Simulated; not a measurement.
## MgIn2S4 (Fd-3m): converging the G0W0 gap

Aim: see how the G0W0 gap of MgIn2S4 (Fd-3m) on PBEsol moves with empty bands and screening cutoff, and what each rung costs.

Main program and level: unnamed code; G0W0 on PBEsol, plane waves, PAW.

Most raw output is cut from this account.

## Step 1: Starting point

Symmetry: Fd-3m, No. 227, cubic system. The conventional cell has a = 10.687 Å, b = 10.687 Å, c = 10.687 Å, α = 90.00°, β = 90.00°, γ = 90.00°. Nearest to Mg lie 4 S at 2.48 Å. Nearest to In lie 6 S at 2.58 Å. Nearest to S lie 1 Mg at 2.48 Å and 3 In at 2.58 Å. Farther neighbours and most contacts between anions are not listed.

The cell and positions come from the Crystallography Open Database and are kept as given unless a step says otherwise.

## Step 2: 910 empty bands, screening to 120 eV

G0W0 replaces the xc potential by the self-energy, built once from these orbitals. Only a window of levels is corrected, while the sums run over the empty bands that the input names. This step takes hard PAW files.

The input, input.yaml:

```yaml
crystal:
  lattice:
    - [0.0, 5.3435, 5.3435]
    - [5.3435, 0.0, 5.3435]
    - [5.3435, 5.3435, 0.0]
  atoms:
    - { symbol: Mg, position: [0.0, 0.0, 0.0] }
    - { symbol: Mg, position: [0.25, 0.25, 0.25] }
    - { symbol: In, position: [0.625, 0.625, 0.625] }
    - { symbol: In, position: [0.125, 0.625, 0.625] }
    - { symbol: In, position: [0.625, 0.625, 0.125] }
    - { symbol: In, position: [0.625, 0.125, 0.625] }
    - { symbol: S, position: [0.384, 0.384, 0.384] }
    - { symbol: S, position: [0.402, 0.866, 0.866] }
    - { symbol: S, position: [0.384, 0.384, 0.848] }
    - { symbol: S, position: [0.866, 0.402, 0.866] }
    - { symbol: S, position: [0.848, 0.384, 0.384] }
    - { symbol: S, position: [0.866, 0.866, 0.866] }
    - { symbol: S, position: [0.384, 0.848, 0.384] }
    - { symbol: S, position: [0.866, 0.866, 0.402] }
kpoints:
  mp_grid: { grid: [2, 2, 2] }
hamiltonian:
  xc: pbesol
  pseudopotentials: { kind: paw, source: dft }
scf:
  occupations: { method: fixed }
gw:
  n_empty_bands: 910
  ecut_chi: 120
  qp_bands: [v2, c2]
  qp_kpoints: band_edges
  screening: { model: contour_deformation }
```

Started as:

```
> dft run input.yaml --threads 3 --pin off --max-ram 64512MiB --backend cuda --events-out ev --progress --plain --runs-dir out --devices 1 --max-vram 24GiB  # rebuilt from the run's record
```

The job ended after 18 s (1 × NVIDIA H100 80GB HBM3 (shared by 3 runs) with 3 threads of AMD EPYC 7R13 (Zen 3), shared host; peak memory 2.6 GiB; 28 s of CPU time).

Numbers from this step:

| Quantity | Value |
| --- | --- |
| bands summed | 986 |
| RPA ε∞ on this mesh (eigenvalues) | 7.491, 7.491, 7.491 |
| plane waves in the screening matrix | 941 |
| q-points in the mesh | 8 |
| G0W0 gap on the mesh | 2.785 eV |
| k of the valence top | 0, 0, 0 |
| k of the conduction bottom | 0, 0, 0 |
| starting gap on the mesh | 1.821 eV |
| Z at the valence top | 0.7504 |
| Z at the conduction bottom | 0.7932 |
| least direct G0W0 gap on the computed points | 2.785 eV |

The gap on the mesh goes from 1.82 eV to 2.78 eV, a correction of +0.96 eV. Between the two edge states, bare exchange in place of the xc potential would open the gap by 6.81 eV, and correlation takes back 5.85 eV.

## Step 3: 1959 empty bands, screening to 200 eV

Bands and screening cutoff are moved together, since each hides the error of the other.

Edit input.yaml of step 2 so:

```diff
@@ -28,4 +28,4 @@
 gw:
-  n_empty_bands: 910
-  ecut_chi: 120
+  n_empty_bands: 1959
+  ecut_chi: 200
   qp_bands: [v2, c2]
```

Wall time 34 s (1 × NVIDIA H100 80GB HBM3 (shared by 3 runs) with 3 threads); peak memory 4.6 GiB; 54 s of CPU time.

This step gave:

- bands summed: 2035
- RPA ε∞ on this mesh (eigenvalues): 7.488, 7.488, 7.488
- plane waves in the screening matrix: 1917
- q-points in the mesh: 8
- G0W0 gap on the mesh: 2.846 eV
- k of the valence top: 0, 0, 0
- k of the conduction bottom: 0, 0, 0
- starting gap on the mesh: 1.821 eV
- Z at the valence top: 0.7492
- Z at the conduction bottom: 0.7925
- least direct G0W0 gap on the computed points: 2.846 eV

Against the run with 2×2×2 mesh, 910 empty bands, screening to 120 eV, hard PAW files, the gap moves by +0.06 eV.

## Step 4: 3600 empty bands, screening to 300 eV

Edit input.yaml of step 3 so:

```diff
@@ -28,4 +28,4 @@
 gw:
-  n_empty_bands: 1959
-  ecut_chi: 200
+  n_empty_bands: 3600
+  ecut_chi: 300
   qp_bands: [v2, c2]
```

Run time: 79 s. Hardware: 1 × NVIDIA H100 80GB HBM3 (shared by 3 runs) with 3 threads; peak memory 9.8 GiB; 1.9 min of CPU time.

This step gave:

```yaml
bands_summed: 3676
rpa_eps_infinity_on_this_mesh_eigenvalues: 7.486, 7.486, 7.486
plane_waves_in_the_screening_matrix: 3647
g0w0_gap_on_the_mesh: 2.874 eV
k_of_the_valence_top: 0, 0, 0
k_of_the_conduction_bottom: 0, 0, 0
starting_gap_on_the_mesh: 1.821 eV
least_direct_g0w0_gap_on_the_computed_points: 2.874 eV
```

Against the run with 2×2×2 mesh, 1959 empty bands, screening to 200 eV, hard PAW files, the gap moves by +0.03 eV.

## Step 5: Changing the k mesh: 4×4×4 mesh, 910 empty bands, screening to 120 eV, hard PAW files

Only the mesh changes. It samples the long-range screening, which converges on its own terms. Bands and cutoff differ from the step before, so it is read against an earlier run that matches them.

Edit input.yaml of step 4 so:

```diff
@@ -21,3 +21,3 @@
 kpoints:
-  mp_grid: { grid: [2, 2, 2] }
+  mp_grid: { grid: [4, 4, 4] }
 hamiltonian:
@@ -28,4 +28,4 @@
 gw:
-  n_empty_bands: 3600
-  ecut_chi: 300
+  n_empty_bands: 910
+  ecut_chi: 120
   qp_bands: [v2, c2]
```

Wall time 1.9 min (1 × NVIDIA H100 80GB HBM3 (shared by 3 runs) with 3 threads); peak memory 4.8 GiB.

This step gave:

| Item | Value |
| --- | --- |
| bands summed | 986 |
| RPA ε∞ on this mesh (eigenvalues) | 5.987, 5.987, 5.987 |
| plane waves in the screening matrix | 941 |
| G0W0 gap on the mesh | 2.851 eV |
| k of the valence top | 0, 0, 0 |
| k of the conduction bottom | 0, 0, 0 |
| starting gap on the mesh | 1.840 eV |
| least direct G0W0 gap on the computed points | 2.851 eV |

Against the run with 2×2×2 mesh, 910 empty bands, screening to 120 eV, hard PAW files, the gap moves by +0.07 eV.

## Step 6: The runs together

Times are wall times on 1 × NVIDIA H100 80GB HBM3 (shared by 3 runs) with 3 threads of AMD EPYC 7R13 (Zen 3), shared host, good to a factor of about two.

```csv
mesh,files,frequency,bands summed,cutoff (eV),start (eV),G0W0 (eV),time,host memory (GiB)
2×2×2,hard PAW,contour deformation,986,120,1.821,2.785,18 s,2.6
2×2×2,hard PAW,contour deformation,2035,200,1.821,2.846,34 s,4.6
2×2×2,hard PAW,contour deformation,3676,300,1.821,2.874,79 s,9.8
4×4×4,hard PAW,contour deformation,986,120,1.840,2.851,1.9 min,4.8
```

The parts of the quasiparticle energy at the two band edges (eV; QP = start + Σx + Σc − Vxc):

```csv
run,edge,start,Σx,Σc,Vxc,Z,QP
986 bands,valence top,6.84,-18.93,2.18,-16.12,0.75,6.21
986 bands,conduction bottom,8.66,-8.15,-3.67,-12.15,0.79,9.00
2035 bands,valence top,6.84,-18.93,2.01,-16.12,0.75,6.04
2035 bands,conduction bottom,8.66,-8.15,-3.78,-12.15,0.79,8.88
3676 bands,valence top,6.84,-18.93,1.93,-16.12,0.75,5.96
3676 bands,conduction bottom,8.66,-8.15,-3.83,-12.15,0.79,8.84
```

## Step 7: Summary of results

| Property | Result |
| --- | --- |
| 986 bands, 120 eV | 2.785 eV |
| 2035 bands, 200 eV | 2.846 eV |
| 3676 bands, 300 eV | 2.874 eV |
| estimated limit in bands and cutoff | 2.91 eV |
| mesh and start | 2×2×2, PBEsol |

In words: A line in one over the bands through the two highest rungs gives 2.91 eV, +0.03 eV from the top rung; the pair below gives 2.90 eV, in fair agreement. The rungs stand 0.12 eV (986 bands), 0.06 eV (2035 bands) and 0.03 eV (3676 bands) from it. From 986 to 3676 bands the gap moves by +0.09 eV while the time grows 4.5-fold. Σc changes by −0.25 eV at the valence top and −0.16 eV at the conduction bottom, so the levels themselves move more than the gap between them. On the 4×4×4 mesh in place of 2×2×2 the gap differs by +0.07 eV, of which +0.02 eV is already in the start. The cheapest rung within 0.1 eV of this estimate is that with 2035 bands (34 s). Gaps are over the mesh's points; an edge off the mesh would be missed. The 2×2×2 mesh is coarse for this cell (its supercell is 15 Å along the shortest edge). The RPA ε∞ on it, from the PBEsol start, is 7.49; such meshes misread the long-range screening, most where the gap is narrow. The many-body steps are scalar-relativistic: spin-orbit coupling is not in them.

[Paths, hosts, dates, memory and timing lines, banners, echoed tables and standing remarks are left out of the program output.]

[Logs are printed without paths, hosts, clocks, repeated set-up lines and the standing remarks that a program may print on its own settings, such as how far it seeks lower states.]

[Runs of the session that timed out or met a known fault of the program may be left out.]

[Cells called generated may have been cut or substituted from an entry of the Crystallography Open Database or the Materials Project.]

[Hosts, paths, dates, database ids (printed as entryN), source tags and the programs' standing remarks are cut or masked in the printed files.]
